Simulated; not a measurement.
## Quasiparticle gap of GaS (layers cut from the bulk crystal)

Aim: the quasiparticle gap of GaS (layers cut from the bulk crystal), starting from PBEsol.

Main program and level: unnamed code; PBEsol, then G0W0 on it, plane waves, PAW.

## 1. The starting structure

The cell holds 8 atoms: 4 S and 4 Ga. Cell: a = 3.604 Å, b = 3.604 Å, c = 52.300 Å, α = 90.0°, β = 90.0°, γ = 120.0°. It derives from GaS. Regions: layer 1, 4 atoms (2 S and 2 Ga); layer 2, 4 atoms (2 S and 2 Ga). Vacuum lies along c.

The start is a generated structure, not a measured one. At the settings of the band run the largest force is still 0.06 eV/Å. The Coulomb interaction is cut off across the vacuum.

The logs state that the PAW files were generated under PBE.

## 2. Relaxing the structure

The structure is relaxed first.

This step: DFT, PBEsol-D3(BJ), plane waves, PAW; PAW set soft_1.

input.yaml reads:

```yaml
crystal:
  lattice:
    - [3.6036486935, 0.0, 0.0]
    - [-1.8018243468, 3.120851315, 0.0]
    - [0.0, 0.0, 52.3]
  atoms:
    - { symbol: S, position: [0.76194846, 0.23805154, 0.3799550466] }
    - { symbol: Ga, position: [0.0952818, 0.9047182, 0.4003288194] }
    - { symbol: Ga, position: [0.0952818, 0.9047182, 0.4469119954] }
    - { symbol: S, position: [0.42861513, 0.57138487, 0.4672857601] }
    - { symbol: S, position: [0.0952818, 0.9047182, 0.5327142399] }
    - { symbol: Ga, position: [0.42861513, 0.57138487, 0.5530880046] }
    - { symbol: Ga, position: [0.42861513, 0.57138487, 0.5996711806] }
    - { symbol: S, position: [0.76194846, 0.23805154, 0.6200449534] }
  periodic: [true, true, false]
kpoints:
  mp_grid: { grid: [6, 6, 1] }
hamiltonian:
  xc: pbesol
  dispersion: d3bj
  pseudopotentials: { kind: paw, paw: { folder: soft_1 }, xc_functional: pbe }
scf:
  occupations: { method: fermi_dirac, width: 0.02 }
relax:
  f_tol: 0.01
  max_steps: 100
  cell: {}
```

Launch:

```bash
$ dft run input.yaml --threads 4 --pin off --max-ram 17510MiB --backend cpu --events-out ev --progress --plain --runs-dir out
```

Numbers of over 12 decimals in the logs are rounded to 6 here.

Log:

```text
Engine: dft, aarch64-unknown-linux-gnu
Pseudopotentials: kind: paw
Pseudopotential: S, paw, valence charge 6, recommended cutoff 420 eV (normal), soft_1/S.paw
Pseudopotential: Ga, paw, valence charge 13, recommended cutoff 420 eV (normal), soft_1/Ga.paw
Functional definition: PBEsol
  exchange = pbesol_x
  correlation = pbesol_c
Crystal: 8 atoms, lattice volume = 588.189 Å³
Basis set: ecut = 420 eV, 11335 PW (Γ), exchange–correlation on 50×50×720 points (8 copies of the dense FFT grid, shifted against one another)
Bands: 46, of which v1, the nominal top of the filled ones, is band 38 counted from 1 (37 counted from 0)
Symmetry: 12 space group operations
Space group: P-3m1 (ITA 164), of the structure as read, at distance tolerance 8.4e-5 Å
k-points: 7 of 36
Non-local potential: S, projectors of the file, l = 0: 2, l = 1: 2, l = 2: 1
Non-local potential: Ga, projectors of the file, l = 0: 2, l = 1: 2, l = 2: 3, l = 3: 1
PAW form: soft (Blöchl's): semilocal exchange-correlation on the pseudo side does not see the compensation charge
PAW frozen core: S, regenerated for the run's functional, and the local potential with it (the file was generated under x = pbe(κ = 0.804, μ = 0.219515), c = pbe(β = 0.066725))
PAW frozen core: Ga, regenerated for the run's functional, and the local potential with it (the file was generated under x = pbe(κ = 0.804, μ = 0.219515), c = pbe(β = 0.066725))
PAW one-centre angular grid: S, 110 points (default); XC on 64 Gauss nodes
PAW one-centre angular grid: Ga, 590 points (default); XC on 64 Gauss nodes
Initial density: superposition of atomic densities (neutral atoms: chi_scale 0, normalization atom)
Initial wavefunctions: pseudopotential atomic-orbital guess
Functional: x = pbesol(κ = 0.804, μ = 0.123457), c = pbesol(β = 0.046)
SCF iter   1: F=—  HF=-18520.001284 eV  |F-HF|=—  |Δ(HF+E_count)|=         —  Δρ=2.27e-2  dr2=3.20e0  ethr=3.10e-3  ⟨swp⟩=16.6  Hψ=2103  notcnv=0
preconditioner: auto → Resta (q_TF=auto, 1.940 Å⁻¹)  ε∞=2.0  [insulator: Δε(μ)=2.204 eV  Ē_g=13.652 eV  σ=0.020 eV  W_gap=1.00  n_scr=32 (ndim 8)  ℏωp=13.3 eV  f_vac=0.688  D(μ)=0.00/eV (n_scr^D=0)  ε∞_Penn≈2.0  vacuum switching on, ρ_ref=1.4e-2 e/Å³]
SCF iter   2: F=—  HF=-18519.250729 eV  |F-HF|=—  |Δ(HF+E_count)|=   7.51e-1  Δρ=1.22e-2  dr2=6.29e-1  ethr=3.10e-3  ⟨swp⟩=4.7  Hψ=793  notcnv=0  defer=16
SCF iter   3: F=—  HF=-18519.196815 eV  |F-HF|=—  |Δ(HF+E_count)|=   5.39e-2  Δρ=5.00e-3  dr2=1.54e-1  ethr=8.28e-4  ⟨swp⟩=3.9  Hψ=685  notcnv=0  defer=16
SCF iter   4: F=—  HF=-18519.178069 eV  |F-HF|=—  |Δ(HF+E_count)|=   1.87e-2  Δρ=1.34e-3  dr2=9.96e-3  ethr=2.03e-4  ⟨swp⟩=4.3  Hψ=827  notcnv=0  defer=16
SCF iter   5: F=—  HF=-18519.178855 eV  |F-HF|=—  |Δ(HF+E_count)|=   7.86e-4  Δρ=3.96e-4  dr2=8.64e-3  ethr=1.31e-5  ⟨swp⟩=4.0  Hψ=726  notcnv=0  defer=16
SCF iter   6: F=—  HF=-18519.177854 eV  |F-HF|=—  |Δ(HF+E_count)|=   1.00e-3  Δρ=1.85e-4  dr2=2.20e-4  ethr=1.14e-5  ⟨swp⟩=2.7  Hψ=384  notcnv=0  defer=16
SCF iter   7: F=—  HF=-18519.177946 eV  |F-HF|=—  |Δ(HF+E_count)|=   9.25e-5  Δρ=5.75e-5  dr2=4.22e-5  ethr=2.90e-7  ⟨swp⟩=3.4  Hψ=748  notcnv=0  defer=16
SCF iter   8: F=—  HF=-18519.177950 eV  |F-HF|=—  |Δ(HF+E_count)|=   4.13e-6  Δρ=2.74e-5  dr2=5.77e-6  ethr=5.55e-8  ⟨swp⟩=2.7  Hψ=663  notcnv=0  defer=16
SCF iter   9: F=—  HF=-18519.177953 eV  |F-HF|=—  |Δ(HF+E_count)|=   2.84e-6  Δρ=1.31e-5  dr2=1.77e-6  ethr=7.60e-9  ⟨swp⟩=3.6  Hψ=786  notcnv=0  defer=16
SCF iter  10: F=-18519.177953 eV  HF=-18519.177953 eV  |F-HF|=9.12e-9  |Δ(HF+E_count)|=   5.88e-7  Δρ=2.83e-6  dr2=5.80e-8  ethr=1.32e-10  ⟨swp⟩=6.0  Hψ=1935  notcnv=0
SCF 1 converged in 10 iterations: F = -18519.177953 eV  dr2 = 5.80e-8
  greatest PAW one-centre occupation: 0.995 electrons in one spin orbital (limit 2), on the Ga atom at site 5 (counted from 0), in its partial waves of l = 2
relax step   1: F+E_penalty+E_count = -18519.17795252 eV  Δ(F+E_penalty+E_count) = +0.000e0 eV  max|allowed force component| = 1.003e-1 eV/Å  Δτ_max = 0.0000 Å  P = -3.547 N/m  Ω = 588.189 Å³  fix = [c, alpha, beta]  reactions: c -0.000 N/m  (10 SCF iters, dr2 threshold 1.00e-7 eV, accepted)
[...]
relax step   2: F+E_penalty+E_count = -18519.25159323 eV  Δ(F+E_penalty+E_count) = -7.364e-2 eV  max|allowed force component| = 1.484e-1 eV/Å  Δτ_max = 0.1937 Å  P = -1.215 N/m  Ω = 571.522 Å³  energy of the carried Pulay correction = +8.559e-4 eV  fix = [c, alpha, beta]  reactions: c -0.000 N/m  (9 SCF iters, dr2 threshold 8.00e-7 eV, accepted)
[...]
relax step   3: F+E_penalty+E_count = -18519.25493121 eV  Δ(F+E_penalty+E_count) = -3.338e-3 eV  max|allowed force component| = 8.276e-2 eV/Å  Δτ_max = 0.1835 Å  P = +0.524 N/m  Ω = 568.072 Å³  energy of the carried Pulay correction = +1.036e-3 eV  fix = [c, alpha, beta]  reactions: c +0.000 N/m  (8 SCF iters, dr2 threshold 8.00e-7 eV, accepted)
[...]
relax step   4: F+E_penalty+E_count = -18519.26140684 eV  Δ(F+E_penalty+E_count) = -6.476e-3 eV  max|allowed force component| = 9.556e-2 eV/Å  Δτ_max = 0.1170 Å  P = +0.434 N/m  Ω = 569.105 Å³  energy of the carried Pulay correction = +9.820e-4 eV  fix = [c, alpha, beta]  reactions: c +0.000 N/m  (8 SCF iters, dr2 threshold 4.28e-7 eV, accepted)
[...]
relax step   5: F+E_penalty+E_count = -18519.26396349 eV  Δ(F+E_penalty+E_count) = -2.557e-3 eV  max|allowed force component| = 3.009e-3 eV/Å  Δτ_max = 0.0311 Å  P = +0.026 N/m  Ω = 569.652 Å³  energy of the carried Pulay correction = +9.534e-4 eV  fix = [c, alpha, beta]  reactions: c +0.000 N/m  (6 SCF iters, dr2 threshold 5.71e-7 eV, accepted)
[...]
relax step   6: F+E_penalty+E_count = -18519.26300098 eV  Δ(F+E_penalty+E_count) = +9.625e-4 eV  max|allowed force component| = 3.110e-3 eV/Å  Δτ_max = 0.0000 Å  P = +0.027 N/m  Ω = 569.652 Å³  fix = [c, alpha, beta]  reactions: c +0.000 N/m  stress off target by 2.66e-2 N/m on what of the cell is left free  SCF on the basis re-selected at this cell (its energy is not comparable with the rows above)  (9 SCF iters)
basis re-selected at this cell: Δ(F+E_penalty+E_count) = +9.625e-4 eV, ΔP = +0.000 N/m vs the last step (what re-selecting the basis moved, of the pressure what is left beyond the Pulay correction that the steps carried, after the strain that the cell walked since its last selection, with what the two solves' SCF thresholds leave and, on support functions, any second-order correction that the steps lacked; it is no measure of the basis error at this ecutwfc). The dense FFT grid was sized anew with the basis: this SCF ran on 24×24×360 points, the steps before it on 25×25×360, so part of this shift can come from that change (see relax.cell in the input reference). [rest of the remark cut]
SCF converged after 9 iterations
Free energy (F): -18519.263001 eV
Harris-Foulkes:  -18519.263001 eV  (|F-HF|=5.82e-10)
Internal energy: -18519.263001 eV  (E = F + TS)
E sigma→0 (E₀):  -18519.263001 eV
Fermi energy:    -4.861732 eV
--- Per-component energies (eV) ---
  E_band       = -1221.996429
  E_kinetic    = 870.819124
  E_local      = -406808.387421  (includes V_loc(G=0)·N_el)
  E_nonlocal   = -229.037512
  E_hartree    = 203583.057025
  E_xc         = -603.534406
  E_vxc        = -554.656914  (∫ρ·V_xc dr)
  E_paw        = -10177.335928  (= ΣΔE_a)
  E_vpaw       = -1666.846926  (= ΣTr[D̂ρ^β])
  E_aug_tail   = -0.000847  (compensation charges beyond the density's cutoff)
  E_ewald      = 194843.170078
  E_disp       = -1.712829  (pairwise vdW)
  E_core_change = 3.699714  (= ΣΔE_core)
  E_smearing   = -0.000000  (= −TS)
  E_closure    = 0.000000  (closes the sum)
  Σ components = -18519.263001   (vs F -18519.263001, Δ=0.00e0)
--- Forces (eV/Å), atoms counted from 1 ---
  atom   1  S     -0.00000000    -0.00000000     0.00153178
  atom   2  Ga    -0.00000000    -0.00000000     0.00126148
  atom   3  Ga     0.00000000     0.00000000     0.00311049
  atom   4  S      0.00000000     0.00000000     0.00138463
  atom   5  S     -0.00000000    -0.00000000    -0.00138463
  atom   6  Ga    -0.00000000    -0.00000000    -0.00311049
  atom   7  Ga     0.00000000     0.00000000    -0.00126148
  atom   8  S      0.00000000     0.00000000    -0.00153178
  max |Σ_I F_I| component: 4.63e-18 eV/Å
--- 2D stress c σ (N/m, compression-positive) ---
        0.026621       0.000000       0.000000
        0.000000       0.026621       0.000000
        0.000000       0.000000       0.000000
  P = ½ c Tr σ = 0.0266 N/m
--- Relaxed structure (5 steps of the walk, 5 accepted, 1 SCFs on fresh bases) ---
  F+E_penalty+E_count = -18519.26300098 eV   max|allowed force component| = 3.110e-3 eV/Å   (the final SCF, on the basis selected at the relaxed cell)
  cell:  # Å, volume = 569.6523 Å³
    - [3.546409, 2.840907141731578e-11, 0]
    - [-1.773204, 3.071280, 0]
    - [0, 0, 52.3]
  atoms:
    - { symbol: S, position: [0.761948, 0.238052, 0.384230] }
    - { symbol: Ga, position: [0.095282, 0.904718, 0.405109] }
    - { symbol: Ga, position: [0.095282, 0.904718, 0.451353] }
    - { symbol: S, position: [0.428615, 0.571385, 0.472154] }
    - { symbol: S, position: [0.095282, 0.904718, 0.527846] }
    - { symbol: Ga, position: [0.428615, 0.571385, 0.548647] }
    - { symbol: Ga, position: [0.428615, 0.571385, 0.594891] }
    - { symbol: S, position: [0.761948, 0.238052, 0.615770] }
```

The job ended after 22 s (4 threads of Arm Neoverse V2, shared host; peak memory 1.1 GiB).

Relaxation path:

```tsv
step	energy less that of the first step (eV)	largest force component (eV/Å)	volume (Å³)
1	0.0000	0.1003	588.19
2	-0.0736	0.1484	571.52
3	-0.0770	0.0828	568.07
4	-0.0835	0.0956	569.11
5	-0.0860	0.0030	569.65
6*	-0.0850	0.0031	569.65
```

Relaxation steps marked * repeat the geometry before them on a plane-wave basis chosen anew for their cell, so energy and pressure can jump there.

Forces are held to the 12 operations that the run works with; a distortion that breaks them can't arise in this run.

```tsv
cell as run	before	after	change
a (Å)	3.604	3.546	-1.6 %
b (Å)	3.604	3.546	-1.6 %
```

The atoms that moved most (Å, along periodic axes as changes of fractional coordinates times the final cell, across vacuum about the mean position):

```tsv
atom	dx	dy	dz	length
S4	0.000	0.000	0.255	0.255
S5	0.000	0.000	-0.255	0.255
Ga7	0.000	0.000	-0.250	0.250
Ga2	0.000	0.000	0.250	0.250
Ga6	0.000	0.000	-0.232	0.232
Ga3	0.000	0.000	0.232	0.232
S1	0.000	0.000	0.224	0.224
S8	0.000	0.000	-0.224	0.224
```

## 3. The PBEsol band structure

Levels along a band path and on the mesh show where this functional puts the band edges.

This step: DFT, PBEsol, plane waves, PAW; PAW set soft_1.

The cell differs from the one that the last finished run ended in (c 52.300 → 47.400 Å).

input.yaml reads:

```yaml
crystal:
  lattice:
    - [3.5464086612, 0.0, 0.0]
    - [-1.7732043306, 3.0712799928, 0.0]
    - [0.0, 0.0, 47.4]
  atoms:
    - { symbol: S, position: [0.7619484638, 0.2380515363, 0.3722619839] }
    - { symbol: Ga, position: [0.0952817971, 0.9047182029, 0.3952999891] }
    - { symbol: Ga, position: [0.0952817971, 0.9047182029, 0.4463243284] }
    - { symbol: S, position: [0.4286151304, 0.5713848696, 0.4692752707] }
    - { symbol: S, position: [0.0952817971, 0.9047182029, 0.5307247293] }
    - { symbol: Ga, position: [0.4286151304, 0.5713848696, 0.5536756716] }
    - { symbol: Ga, position: [0.4286151304, 0.5713848696, 0.6047000109] }
    - { symbol: S, position: [0.7619484638, 0.2380515363, 0.6277380161] }
  periodic: [true, true, false]
kpoints:
  mp_grid: { grid: [6, 6, 1] }
  band_path:
    path:
      - [0, 0, 0]
      - [0.5, 0, 0]
      - [0.3333333333333, 0.3333333333333, 0]
      - [0, 0, 0]
    npoints: 10
hamiltonian:
  xc: pbesol
  pseudopotentials: { kind: paw, paw: { folder: soft_1 }, xc_functional: pbe }
scf:
  occupations: { method: fermi_dirac, width: 0.02 }
  n_extra_bands: 6
output:
  eigenvalues: true
  forces: true
  stress: true
  write_density: true
  write_potential: true
  elf: true
  volumetric_format: npy
```

Log:

```text
[...]
Crystal: 8 atoms, lattice volume = 516.281 Å³
Basis set: ecut = 420 eV, 9957 PW (Γ), exchange–correlation on 48×48×640 points (8 copies of the dense FFT grid, shifted against one another)
Bands: 44, of which v1, the nominal top of the filled ones, is band 38 counted from 1 (37 counted from 0)
Symmetry: 12 space group operations
[...]
k-points: 7 of 36
[...]
SCF iter   1: F=—  HF=-18518.352749 eV  |F-HF|=—  |Δ(HF+E_count)|=         —  Δρ=2.43e-2  dr2=3.18e0  ethr=3.10e-3  ⟨swp⟩=16.0  Hψ=2005  notcnv=0
[...]
SCF iter  10: F=-18517.550175 eV  HF=-18517.550175 eV  |F-HF|=2.44e-8  |Δ(HF+E_count)|=   3.01e-8  Δρ=1.84e-6  dr2=2.78e-8  ethr=1.32e-10  ⟨swp⟩=25.7  Hψ=3581  notcnv=0
SCF 1 converged in 10 iterations: F = -18517.550175 eV  dr2 = 2.78e-8
[...]
NSCF: frozen V_eff on 31 k-points
SCF converged after 10 iterations
Free energy (F): -18517.550175 eV
[...]
Internal energy: -18517.550175 eV  (E = F + TS)
E sigma→0 (E₀):  -18517.550175 eV
Fermi energy:    -4.861752 eV
[...]
--- Forces (eV/Å), atoms counted from 1 ---
  atom   1  S      0.00000000    -0.00000000    -0.05934703
  atom   2  Ga     0.00000000    -0.00000000    -0.04385983
  atom   3  Ga     0.00000000     0.00000000    -0.02455219
  atom   4  S      0.00000000     0.00000000    -0.00424309
  atom   5  S      0.00000000    -0.00000000     0.00424309
  atom   6  Ga     0.00000000    -0.00000000     0.02455219
  atom   7  Ga     0.00000000     0.00000000     0.04385983
  atom   8  S      0.00000000     0.00000000     0.05934703
  max |Σ_I F_I| component: 2.54e-17 eV/Å
--- 2D stress c σ (N/m, compression-positive) ---
        2.588323      -0.000000       0.000000
       -0.000000       2.588323       0.000000
        0.000000       0.000000       0.000000
  P = ½ c Tr σ = 2.5883 N/m
--- Band table (eV; the first three rows and the last of 7) ---
  k-point 0: bands = [... 34 lower, -6.9237, -6.9237, -6.7449, -5.8859, -3.6636, -3.2700, -2.5572, -2.3942, ... 2 higher]
  k-point 1: bands = [... 34 lower, -7.3493, -7.2756, -6.4743, -5.9232, -2.7616, -2.6302, -1.9789, -1.9253, ... 2 higher]
  k-point 2: bands = [... 34 lower, -7.9719, -7.8750, -6.7159, -6.6094, -3.6406, -3.2900, -2.9291, -2.7307, ... 2 higher]
  k-point 6: bands = [... 34 lower, -8.2036, -8.1873, -7.5761, -7.5761, -3.2176, -2.9129, -2.9129, -2.5779, ... 2 higher]
```

Wall time 9.7 s (4 threads); peak memory 0.99 GiB.

Reading the cycles: dr2 is the Hartree energy of the density residual (eV), the measure of convergence; HF is the Harris–Foulkes estimate of the energy, which meets the free energy F at convergence.

This step gave:

```
filled bands                    : 38
gap                             : 2.030 eV
valence top at                  : k = (0.100, 0.000, 0.000)
conduction bottom at            : M
least direct gap                : 2.222 eV
cell height                     : 47.40 Å
thickness between outer atoms   : 12.11 Å
ionisation potential (top face) : 5.859 eV
electron affinity (top face)    : 3.829 eV
```

Over mesh and path the gap is 2.030 eV, from k = (0.100, 0.000, 0.000) to k = (0.500, 0.000, 0.000). The least direct gap found is 2.222 eV, at k = Γ. On the 6×6×1 mesh alone the same run gives 2.057 eV, so that mesh misses an edge of PBEsol: 2.057 − 2.030 = +0.027 eV.

The electronic bands at the labelled points (eV, zero at the top of the highest nominally filled band):

```tsv
point	band 35	band 36	band 37	band 38	band 39	band 40	band 41	band 42
Γ	-1.06	-1.06	-0.89	-0.03	2.20	2.59	3.30	3.46
halfway	-1.82	-1.73	-0.60	-0.33	2.64	2.92	3.47	3.59
M	-2.38	-2.27	-1.54	-1.23	2.03	2.18	2.53	2.67
halfway	-2.56	-2.38	-1.62	-1.27	2.45	2.64	3.18	3.55
K	-2.34	-2.33	-1.72	-1.72	2.64	2.95	2.95	3.28
halfway	-2.49	-2.31	-0.58	-0.45	3.30	3.50	3.64	3.79
Γ	-1.06	-1.06	-0.89	-0.03	2.20	2.59	3.30	3.46
```

Electrostatic potential energy in the ca plane at fractional y = 0.571, with atoms of S and Ga within 0.2 Å of it. With pseudopotentials it is smooth inside the atoms' cores, unlike the true potential.

Ten even steps from '0' (-30 eV) to '9' (0 eV), each cell a mean:
```
99999999999999999998766656888766789999998767
99999999999999999998777667888776788999998777
99999999999999999999888888898887655799999876
99999999999999999999999888999986100279999865
99999999999999999999999999999984000059999758
99999999999999999999999999999984000059999758
99999999999999999999998888999887300379999865
99999999999999999999888778898877766899998876
99999999999999999998776667888766788999998777
```
Columns run along c (16.0 Å, from fractional 0.22 to 0.55 of the cell; values clipped at the 3rd and 97th percentile), rows up along a (3.5 Å). Atoms in or near the plane, at fractional coordinates: S at (0.47, 0.43).

ELF in the ca plane at fractional y = 0.571, with atoms of S and Ga within 0.2 Å of it. It is the smooth field of the valence electrons, not physical close to the nuclei.

Values, 5 rows by 16 columns, each cell a mean:
```
0.00 0.00 0.00 0.00 0.00 0.07 0.47 0.76 0.50 0.33 0.37 0.25 0.24 0.07 0.56 0.68
0.00 0.00 0.00 0.00 0.00 0.02 0.16 0.37 0.30 0.17 0.20 0.60 0.77 0.41 0.22 0.40
0.00 0.00 0.00 0.00 0.00 0.00 0.01 0.03 0.05 0.03 0.13 0.64 0.36 0.72 0.05 0.16
0.00 0.00 0.00 0.00 0.00 0.01 0.05 0.15 0.15 0.09 0.15 0.67 0.67 0.59 0.11 0.25
0.00 0.00 0.00 0.00 0.00 0.04 0.36 0.65 0.45 0.29 0.31 0.38 0.51 0.17 0.43 0.61
```
Columns run along c (16.0 Å, from fractional 0.22 to 0.55 of the cell), rows up along a (3.5 Å). Atoms in or near the plane, at fractional coordinates: S at (0.47, 0.43).

(Continued in part 2 of 2.)

[Paths, hosts, dates, memory and timing lines, banners, echoed tables and standing remarks are left out of the program output.]

[Logs are printed without paths, hosts, clocks, repeated set-up lines and the standing remarks that a program may print on its own settings, such as how far it seeks lower states.]

[Runs of the session that timed out or met a known fault of the program may be left out.]

[Cells called generated may have been cut or substituted from an entry of the Crystallography Open Database or the Materials Project.]

[Hosts, paths, dates, database ids (printed as entryN), source tags and the programs' standing remarks are cut or masked in the printed files.]
